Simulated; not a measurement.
# Surface bands of Al(110), 19 layers

Aim: the slab bands of Al(110), 19 layers, with their weight on the outer layers.

Method: plane-wave DFT, PBEsol, built-in PAW.

**What experiment says.**

For Al (clean (110) face, a compiled value), “Properties of real metallic surfaces: Effects of density functional semilocality and van der Waals nonlocality” (2017, arxiv:1702.08515) quotes earlier work: work function (clean (110) face, a compiled value) 4.23 eV.

### Step 1. Starting point

The cell holds 19 atoms: 19 Al. Its edges and angles: a = 4.050 Å, b = 2.864 Å, c = 43.774 Å, α = 90.0°, β = 90.0°, γ = 90.0°. Vacuum lies along c.

### Step 2. Relaxation

The structure is relaxed first, because levels and dipoles at a surface follow the positions of the outer atoms.

Contents of input.yaml:

```yaml
crystal:
  lattice:
    - [4.05, 0.0, 0.0]
    - [0.0, 2.8637824638, 0.0]
    - [0.0, 0.0, 43.7740421742]
  atoms:
    - { symbol: Al, position: [0.0, 0.0, 0.2056013005] }
    - { symbol: Al, position: [0.5, 0.5, 0.2383122671] }
    - { symbol: Al, position: [0.0, 0.0, 0.2710232337] }
    - { symbol: Al, position: [0.5, 0.5, 0.3037342003] }
    - { symbol: Al, position: [0.0, 0.0, 0.336445167] }
    - { symbol: Al, position: [0.5, 0.5, 0.3691561336] }
    - { symbol: Al, position: [0.0, 0.0, 0.4018671002] }
    - { symbol: Al, position: [0.5, 0.5, 0.4345780668] }
    - { symbol: Al, position: [0.0, 0.0, 0.4672890334] }
    - { symbol: Al, position: [0.5, 0.5, 0.5] }
    - { symbol: Al, position: [0.0, 0.0, 0.5327109666] }
    - { symbol: Al, position: [0.5, 0.5, 0.5654219332] }
    - { symbol: Al, position: [0.0, 0.0, 0.5981328998] }
    - { symbol: Al, position: [0.5, 0.5, 0.6308438664] }
    - { symbol: Al, position: [0.0, 0.0, 0.663554833] }
    - { symbol: Al, position: [0.5, 0.5, 0.6962657997] }
    - { symbol: Al, position: [0.0, 0.0, 0.7289767663] }
    - { symbol: Al, position: [0.5, 0.5, 0.7616877329] }
    - { symbol: Al, position: [0.0, 0.0, 0.7943986995] }
kpoints:
  mp_grid: { grid: [10, 14, 1] }
hamiltonian:
  xc: pbesol
scf:
  occupations: { method: fermi_dirac, width: 0.1 }
  convergence: { dr2_threshold: 1.0e-08 }
efield:
  axis: 3
  dipole_correction: true
  ramp_position: 0.97
  ramp_width: 0.06
relax:
  f_tol: 0.01
  max_steps: 60
  constraints: [{ sites: [3, 4, 5, 6, 7, 8, 9, 10, 11, 12, 13, 14, 15] }]
output:
  write_potential: true
  write_density: true
  volumetric_format: npy
```

Run with:

```
dft run input.yaml --threads 2 --pin off --max-ram 3072MiB --backend cpu --events-out ev --progress --plain --runs-dir out
```

Numbers of over 12 decimals in the logs are rounded to 6 here.

The log of the run:

```text
Engine: dft, x86_64-unknown-linux-gnu
Pseudopotentials: kind: paw
Pseudopotential: Al, paw, valence charge 3, recommended cutoff 420 eV (normal), Al.paw
Functional definition: PBEsol
  exchange = pbesol_x
  correlation = pbesol_c
Crystal: 19 atoms, lattice volume = 507.705 Å³
Basis set: ecut = 420 eV, 9943 PW (Γ), exchange–correlation on 60×40×600 points (8 copies of the dense FFT grid, shifted against one another)
Bands: 48, of which v1, the nominal top of the filled ones, is band 29 counted from 1 (28 counted from 0)
Symmetry: 4 space group operations
k-points: 48 of 140
Non-local potential: Al, projectors of the file, l = 0: 2, l = 1: 2, l = 2: 1
PAW form: soft (Blöchl's): semilocal exchange-correlation on the pseudo side does not see the compensation charge
PAW frozen core: Al, regenerated for the run's functional, and the local potential with it (the file was generated under x = pbe(κ = 0.804, μ = 0.219515), c = pbe(β = 0.066725))
PAW one-centre angular grid: Al, 110 points (default); XC on 64 Gauss nodes
Initial density: superposition of atomic densities (neutral atoms: chi_scale 0, normalization atom), corrected by the library's trained network
Initial wavefunctions: pseudopotential atomic-orbital guess
Functional: x = pbesol(κ = 0.804, μ = 0.123457), c = pbesol(β = 0.046)
SCF iter   1: F=—  HF=-9964.763371 eV  |F-HF|=—  |Δ(HF+E_count)|=         —  Δρ=9.64e-4  dr2=6.92e-3  ethr=1.77e-3  p=0.000 e·Å  D=1.03e-13 V/Å  ΔV_dip=-0.00 eV  dr2_dipole=6.93e-7  V_vac-E_F(+/−)=4.05/4.05 eV  ⟨swp⟩=12.5  Hψ=15006  notcnv=0  defer=28
efield: sawtooth ramp at fractional position 0.9700 (set: `efield.ramp_position`, or a place that a band, a saddle search or an elastic batch's reference lends), width 0.0600; the density the first Hamiltonian is built on has a dipole p = 0.000 e·Å; the dipole correction subtracts the counter field D = 1.03e-13 V/Å, which shifts the + side's vacuum level by -0.00 eV against the − side's; the planar-averaged density in the ramp window peaks in size at 1.3e-5 e/Å³
preconditioner: auto → LDOS  [metal: Δε(μ)=0.007 eV  Ē_g=6.692 eV  σ=0.100 eV  W_gap=0.02  n_scr=56 (ndim 8)  ℏωp=12.4 eV  f_vac=0.317  D(μ)=8.67/eV (n_scr^D=46)  β→1.0]
SCF iter   2: F=—  HF=-9964.766850 eV  |F-HF|=—  |Δ(HF+E_count)|=   3.48e-3  Δρ=2.19e-4  dr2=4.56e-4  ethr=1.21e-5  p=-0.000 e·Å  D=-2.86e-6 V/Å  ΔV_dip=0.00 eV  dr2_dipole=5.24e-7  V_vac-E_F(+/−)=4.11/4.11 eV  ⟨swp⟩=3.1  Hψ=5096  notcnv=0  defer=65
SCF iter   3: F=—  HF=-9964.766932 eV  |F-HF|=—  |Δ(HF+E_count)|=   8.24e-5  Δρ=7.33e-5  dr2=6.24e-5  ethr=8.01e-7  p=-0.000 e·Å  D=-1.63e-6 V/Å  ΔV_dip=0.00 eV  dr2_dipole=1.20e-8  V_vac-E_F(+/−)=4.13/4.13 eV  ⟨swp⟩=2.4  Hψ=3540  notcnv=0  defer=64
SCF iter   4: F=—  HF=-9964.767057 eV  |F-HF|=—  |Δ(HF+E_count)|=   1.24e-4  Δρ=2.23e-5  dr2=5.18e-6  ethr=1.10e-7  p=0.000 e·Å  D=5.24e-8 V/Å  ΔV_dip=-0.00 eV  dr2_dipole=2.00e-9  V_vac-E_F(+/−)=4.13/4.13 eV  ⟨swp⟩=2.4  Hψ=3584  notcnv=0  defer=64
SCF iter   5: F=—  HF=-9964.767057 eV  |F-HF|=—  |Δ(HF+E_count)|=   9.38e-7  Δρ=6.65e-6  dr2=3.92e-7  ethr=9.09e-9  p=0.000 e·Å  D=4.05e-8 V/Å  ΔV_dip=-0.00 eV  dr2_dipole=4.56e-10  V_vac-E_F(+/−)=4.13/4.13 eV  ⟨swp⟩=2.3  Hψ=3516  notcnv=0  defer=64
SCF iter   6: F=—  HF=-9964.767058 eV  |F-HF|=—  |Δ(HF+E_count)|=   4.84e-7  Δρ=1.52e-6  dr2=3.38e-8  ethr=6.87e-10  p=0.000 e·Å  D=5.73e-8 V/Å  ΔV_dip=-0.00 eV  dr2_dipole=1.61e-11  V_vac-E_F(+/−)=4.13/4.13 eV  ⟨swp⟩=2.7  Hψ=3591  notcnv=0  defer=64
SCF iter   7: F=-9964.767058 eV  HF=-9964.767058 eV  |F-HF|=1.45e-9  |Δ(HF+E_count)|=   2.46e-8  Δρ=2.53e-7  dr2=1.56e-9  ethr=1.75e-11  p=0.000 e·Å  D=2.80e-9 V/Å  ΔV_dip=-0.00 eV  dr2_dipole=1.24e-13  V_vac-E_F(+/−)=4.13/4.13 eV  ⟨swp⟩=10.0  Hψ=14639  notcnv=0
SCF 1 converged in 7 iterations: F = -9964.767058 eV  dr2 = 1.56e-9
  greatest PAW one-centre occupation: 0.485 electrons in one spin orbital (limit 2), on the Al atom at site 0 (counted from 0), in its partial waves of l = 0
relax step   1: F+E_penalty+E_count = -9964.76705800 eV  Δ(F+E_penalty+E_count) = +0.000e0 eV  max|allowed force component| = 2.909e-1 eV/Å  Δτ_max = 0.0000 Å  (7 SCF iters, accepted)
Initial density: handed on by an earlier stage of this run
Initial wavefunctions: those handed on with the density
iter 1 solved again at ethr=2.06e-4 eV; its pass at ethr=3.10e-3 eV (dr2=1.18e-1 eV) is discarded
SCF iter   1: F=—  HF=-9964.821097 eV  |F-HF|=—  |Δ(HF+E_count)|=         —  Δρ=1.77e-3  dr2=2.06e-1  ethr=2.06e-4  p=0.000 e·Å  D=2.80e-9 V/Å  ΔV_dip=-0.00 eV  dr2_dipole=4.87e-13  V_vac-E_F(+/−)=4.15/4.15 eV  ⟨swp⟩=2.2  Hψ=9602  notcnv=0  defer=111
efield: sawtooth ramp at fractional position 0.9700 (set: `efield.ramp_position`, or a place that a band, a saddle search or an elastic batch's reference lends), width 0.0600; the density the first Hamiltonian is built on has a dipole p = 0.000 e·Å; the dipole correction subtracts the counter field D = 2.80e-9 V/Å, which shifts the + side's vacuum level by -0.00 eV against the − side's; the planar-averaged density in the ramp window peaks in size at 6.8e-8 e/Å³
eigensolver tolerance schedule calibrated: the retry pair's looser diagonalisation under-reported the residual by θ = 0.43 (0.36/decade); ethr = c·dr2/N_el runs at the constant in force after the calibration composes with the one it found (an armed cap, an earlier calibration), c = 7.5e-3
preconditioner: auto → LDOS  [metal: Δε(μ)=0.004 eV  Ē_g=6.736 eV  σ=0.100 eV  W_gap=0.01  n_scr=56 (ndim 8)  ℏωp=12.4 eV  f_vac=0.323  D(μ)=8.70/eV (n_scr^D=46)  β→1.0]
SCF iter   2: F=—  HF=-9964.808559 eV  |F-HF|=—  |Δ(HF+E_count)|=   1.25e-2  Δρ=6.95e-4  dr2=6.89e-3  ethr=2.72e-5  p=-0.000 e·Å  D=-4.77e-7 V/Å  ΔV_dip=0.00 eV  dr2_dipole=5.32e-11  V_vac-E_F(+/−)=4.10/4.10 eV  ⟨swp⟩=2.8  Hψ=4008  notcnv=0  defer=112
SCF iter   3: F=—  HF=-9964.808100 eV  |F-HF|=—  |Δ(HF+E_count)|=   4.59e-4  Δρ=1.60e-4  dr2=8.24e-4  ethr=9.11e-7  p=-0.000 e·Å  D=-3.80e-7 V/Å  ΔV_dip=0.00 eV  dr2_dipole=1.10e-11  V_vac-E_F(+/−)=4.13/4.13 eV  ⟨swp⟩=3.7  Hψ=5175  notcnv=0  defer=111
SCF iter   4: F=—  HF=-9964.808049 eV  |F-HF|=—  |Δ(HF+E_count)|=   5.13e-5  Δρ=3.16e-5  dr2=5.48e-5  ethr=1.09e-7  p=-0.000 e·Å  D=-1.71e-7 V/Å  ΔV_dip=0.00 eV  dr2_dipole=2.30e-12  V_vac-E_F(+/−)=4.13/4.13 eV  ⟨swp⟩=2.5  Hψ=3871  notcnv=0  defer=111
SCF iter   5: F=—  HF=-9964.808169 eV  |F-HF|=—  |Δ(HF+E_count)|=   1.20e-4  Δρ=7.39e-6  dr2=1.99e-6  ethr=7.25e-9  p=-0.000 e·Å  D=-7.43e-8 V/Å  ΔV_dip=0.00 eV  dr2_dipole=9.89e-14  V_vac-E_F(+/−)=4.13/4.13 eV  ⟨swp⟩=3.1  Hψ=4593  notcnv=0  defer=112
[...]
SCF iter   5: F=—  HF=-9964.809697 eV  |F-HF|=—  |Δ(HF+E_count)|=   3.88e-6  Δρ=1.39e-6  dr2=2.10e-8  ethr=8.31e-10  p=-0.000 e·Å  D=-4.55e-9 V/Å  ΔV_dip=0.00 eV  dr2_dipole=1.16e-12  V_vac-E_F(+/−)=4.12/4.12 eV  ⟨swp⟩=2.4  Hψ=3713  notcnv=0  defer=120
SCF iter   6: F=-9964.809697 eV  HF=-9964.809697 eV  |F-HF|=1.14e-9  |Δ(HF+E_count)|=   2.61e-8  Δρ=3.02e-7  dr2=1.57e-9  ethr=1.75e-11  p=-0.000 e·Å  D=-1.49e-9 V/Å  ΔV_dip=0.00 eV  dr2_dipole=4.93e-13  V_vac-E_F(+/−)=4.12/4.12 eV  ⟨swp⟩=9.7  Hψ=14276  notcnv=0
SCF 3 converged in 6 iterations: F = -9964.809697 eV  dr2 = 1.57e-9
  greatest PAW one-centre occupation: 0.481 electrons in one spin orbital (limit 2), on the Al atom at site 18 (counted from 0), in its partial waves of l = 0
relax step   3: F+E_penalty+E_count = -9964.80969682 eV  Δ(F+E_penalty+E_count) = -1.528e-3 eV  max|allowed force component| = 1.031e-2 eV/Å  Δτ_max = 0.0172 Å  (6 SCF iters, accepted)
SCF iter   1: F=—  HF=-9964.809597 eV  |F-HF|=—  |Δ(HF+E_count)|=         —  Δρ=3.00e-5  dr2=5.33e-5  ethr=5.14e-7  p=-0.000 e·Å  D=-1.49e-9 V/Å  ΔV_dip=0.00 eV  dr2_dipole=5.79e-13  V_vac-E_F(+/−)=4.12/4.12 eV  ⟨swp⟩=2.1  Hψ=4397  notcnv=0  defer=120
efield: sawtooth ramp at fractional position 0.9700 (set: `efield.ramp_position`, or a place that a band, a saddle search or an elastic batch's reference lends), width 0.0600; the density the first Hamiltonian is built on has a dipole p = -0.000 e·Å; the dipole correction subtracts the counter field D = -1.49e-9 V/Å, which shifts the + side's vacuum level by +0.00 eV against the − side's; the planar-averaged density in the ramp window peaks in size at 7.5e-8 e/Å³
preconditioner: auto → LDOS  [metal: Δε(μ)=0.004 eV  Ē_g=6.727 eV  σ=0.100 eV  W_gap=0.01  n_scr=56 (ndim 8)  ℏωp=12.4 eV  f_vac=0.322  D(μ)=8.70/eV (n_scr^D=46)  β→1.0]
SCF iter   2: F=—  HF=-9964.809718 eV  |F-HF|=—  |Δ(HF+E_count)|=   1.22e-4  Δρ=1.31e-5  dr2=2.25e-6  ethr=9.35e-8  p=0.000 e·Å  D=1.11e-8 V/Å  ΔV_dip=-0.00 eV  dr2_dipole=1.23e-12  V_vac-E_F(+/−)=4.12/4.12 eV  ⟨swp⟩=2.2  Hψ=3371  notcnv=0  defer=120
SCF iter   3: F=—  HF=-9964.809715 eV  |F-HF|=—  |Δ(HF+E_count)|=   3.40e-6  Δρ=4.07e-6  dr2=4.18e-7  ethr=3.94e-9  p=-0.000 e·Å  D=-5.16e-9 V/Å  ΔV_dip=0.00 eV  dr2_dipole=2.15e-13  V_vac-E_F(+/−)=4.12/4.12 eV  ⟨swp⟩=2.3  Hψ=3814  notcnv=0  defer=120
SCF iter   4: F=-9964.809715 eV  HF=-9964.809715 eV  |F-HF|=5.29e-9  |Δ(HF+E_count)|=   7.48e-8  Δρ=4.00e-7  dr2=8.35e-10  ethr=1.75e-11  p=-0.000 e·Å  D=-4.23e-9 V/Å  ΔV_dip=0.00 eV  dr2_dipole=1.07e-13  V_vac-E_F(+/−)=4.12/4.12 eV  ⟨swp⟩=8.9  Hψ=16750  notcnv=0
SCF 4 converged in 4 iterations: F = -9964.809715 eV  dr2 = 8.35e-10
relax step   4: F+E_penalty+E_count = -9964.80971510 eV  Δ(F+E_penalty+E_count) = -1.828e-5 eV  max|allowed force component| = 3.349e-4 eV/Å  Δτ_max = 0.0019 Å  (4 SCF iters, accepted)
NSCF: frozen V_eff on 48 k-points
the search or the solves at the SCF's close seem to have found levels that the self-consistency loop had missed (the run counts 4). By its estimate they hold under 1e-12 electrons; where the run keeps them, the occupations were computed again with them
WARN: The output density's exchange-correlation potential varies sharply where the density is thin. Do not read a vacuum level from v_tot or v_xc, or from such a field of the output density. On a cell that repeats whose density bears no net charge and no dipole along the vacuum's axis use v_es (v_loc + v_h of the components); under efield.dipole_correction with no amplitude use v_es + v_field, which holds any externa [...]
SCF converged after 4 iterations
Free energy (F): -9964.809715 eV
Harris-Foulkes:  -9964.809715 eV  (|F-HF|=5.29e-9)
Internal energy: -9964.527038 eV  (E = F + TS)
E sigma→0 (E₀):  -9964.668377 eV
Entropy (-TS):   -0.282677 eV (-14.878 meV/atom)
Fermi energy:    3.325261 eV
Dipole field:    D = -0.000000 V/Å  (p = -0.000001 e·Å, saw-weighted, corrected)
Work function:   Φ+ = 4.1235 eV   Φ− = 4.1235 eV
Levels:          The Fermi level and band energies are counted from a zero that moves with the ramp; work functions are not
--- Per-component energies (eV) ---
  E_band       = -57.064876
  E_kinetic    = 427.217845
  E_local      = -26566.951460  (includes V_loc(G=0)·N_el)
  E_nonlocal   = 197.789803
  E_hartree    = 13250.809517
  E_xc         = -744.306604
  E_vxc        = -548.287726  (∫ρ·V_xc dr)
  E_paw        = -8639.191802  (= ΣΔE_a)
  E_vpaw       = -68.450274  (= ΣTr[D̂ρ^β])
  E_aug_tail   = -0.000048  (compensation charges beyond the density's cutoff)
  E_efield     = 0.000000  (sawtooth field / dipole correction)
  E_vefield    = -0.000000  (∫n·V_field dr)
  E_ewald      = 12109.742070
  E_core_change = 0.363642  (= ΣΔE_core)
  E_smearing   = -0.282677  (= −TS)
  E_closure    = -0.000000  (closes the sum)
  Σ components = -9964.809715   (vs F -9964.809715, Δ=0.00e0)
--- Forces (eV/Å), atoms counted from 1 ---
  atom   1  Al     0.00000000    -0.00000000    -0.00022434
  atom   2  Al    -0.00000000    -0.00000000     0.00018302
  atom   3  Al    -0.00000000     0.00000000     0.00033489
  atom   4  Al    -0.00000000    -0.00000000     0.00435420
  atom   5  Al    -0.00000000     0.00000000     0.07400843
  atom   6  Al    -0.00000000     0.00000000     0.04840626
  atom   7  Al    -0.00000000     0.00000000     0.04156310
  atom   8  Al     0.00000000    -0.00000000    -0.02994534
  atom   9  Al     0.00000000     0.00000000    -0.03390271
  atom  10  Al    -0.00000000     0.00000000     0.00000005
  atom  11  Al    -0.00000000     0.00000000     0.03390278
  atom  12  Al    -0.00000000     0.00000000     0.02994515
  atom  13  Al     0.00000000     0.00000000    -0.04156354
  atom  14  Al     0.00000000     0.00000000    -0.04840626
  atom  15  Al     0.00000000     0.00000000    -0.07400796
  atom  16  Al     0.00000000     0.00000000    -0.00435410
  atom  17  Al     0.00000000    -0.00000000    -0.00033495
  atom  18  Al     0.00000000    -0.00000000    -0.00018303
  atom  19  Al    -0.00000000    -0.00000000     0.00022433
  max |Σ_I F_I| component: 5.72e-11 eV/Å
--- Band table (eV; the first three rows and the last of 48) ---
  k-point 0: bands = [... 25 lower, 2.4832, 2.8698, 2.8877, 3.1247, 3.4407, 3.8548, 3.8725, 4.1998, ... 15 higher]
  k-point 1: bands = [... 25 lower, 2.5674, 2.9554, 2.9622, 3.2090, 3.5229, 3.9299, 3.9569, 4.2666, ... 15 higher]
  k-point 2: bands = [... 25 lower, 2.8202, 3.1561, 3.2040, 3.4618, 3.7576, 4.0856, 4.2100, 4.4104, ... 15 higher]
  k-point 47: bands = [... 25 lower, 0.8493, 0.9478, 1.2931, 1.4131, 1.4634, 1.5529, 1.9604, 2.1080, ... 15 higher]
--- Relaxed structure (4 steps of the walk, 4 accepted, 0 SCFs on fresh bases) ---
  F+E_penalty+E_count = -9964.80971510 eV   max|allowed force component| = 3.349e-4 eV/Å
  atoms:
    - { symbol: Al, position: [-2.028598279486524e-18, 0, 0.208982] }
    - { symbol: Al, position: [0.500000, 0.5, 0.238627] }
    - { symbol: Al, position: [-7.413719954494412e-19, 0, 0.272259] }
    - { symbol: Al, position: [0.500000, 0.5, 0.303734] }
    - { symbol: Al, position: [0.0, 0.0, 0.336445167] }
    - { symbol: Al, position: [0.500000, 0.5, 0.369156] }
    - { symbol: Al, position: [0.0, 0.0, 0.401867] }
    - { symbol: Al, position: [0.500000, 0.5, 0.4345780668] }
    - { symbol: Al, position: [0.0, 0.0, 0.4672890334] }
    - { symbol: Al, position: [0.500000, 0.5, 0.5] }
    - { symbol: Al, position: [0.0, 0.0, 0.5327109666] }
    - { symbol: Al, position: [0.500000, 0.5, 0.5654219332] }
    - { symbol: Al, position: [0.0, 0.0, 0.5981328998] }
    - { symbol: Al, position: [0.500000, 0.5, 0.6308438664] }
    - { symbol: Al, position: [0.0, 0.0, 0.663555] }
    - { symbol: Al, position: [0.500000, 0.5, 0.6962657997] }
    - { symbol: Al, position: [7.4137283111104e-19, 0, 0.727741] }
    - { symbol: Al, position: [0.500000, 0.5, 0.761373] }
    - { symbol: Al, position: [2.0285998532975806e-18, 0, 0.791018] }
```

Elapsed: 4.8 min, on 2 threads of AMD EPYC 7R43, shared host; peak memory 1.2 GiB.

Step by step:

| step | energy less that of the first step (eV) | largest force component (eV/Å) |
| --- | --- | --- |
| 1 | 0.0000 | 0.2909 |
| 2 | -0.0411 | 0.0674 |
| 3 | -0.0426 | 0.0103 |
| 4 | -0.0427 | 0.0003 |

The run keeps the 4 symmetry operations that it works with, so distortions that break them were not tested.

The atoms that moved most (Å):

| atom | dx | dy | dz | length |
| --- | --- | --- | --- | --- |
| Al19 | 0.000 | 0.000 | -0.148 | 0.148 |
| Al1 | 0.000 | 0.000 | 0.148 | 0.148 |
| Al17 | 0.000 | 0.000 | -0.054 | 0.054 |
| Al3 | 0.000 | 0.000 | 0.054 | 0.054 |
| Al18 | 0.000 | 0.000 | -0.014 | 0.014 |
| Al2 | 0.000 | 0.000 | 0.014 | 0.014 |

This step gave:

* energy at zero smearing: -9964.6684 eV
* work function, upper face: 4.123 eV

The relaxation took 4 steps and lowered the energy by 0.043 eV; the largest force on the free atoms ends at 3.4e-4 eV/Å.

The work function of the upper face is 4.12 eV.

[end of part 1 of 2]

[Logs are printed without paths, hosts, clocks, repeated set-up lines and the standing remarks that a program may print on its own settings, such as how far it seeks lower states.]

[Hosts, paths, dates, database ids (printed as entryN), source tags and the programs' standing remarks are cut or masked in the printed files.]

[Maps of the electrostatic potential energy from the program leave out the sawtooth potential of an applied field or a dipole correction, so their vacuum need not be flat; planar profiles and work functions include it.]
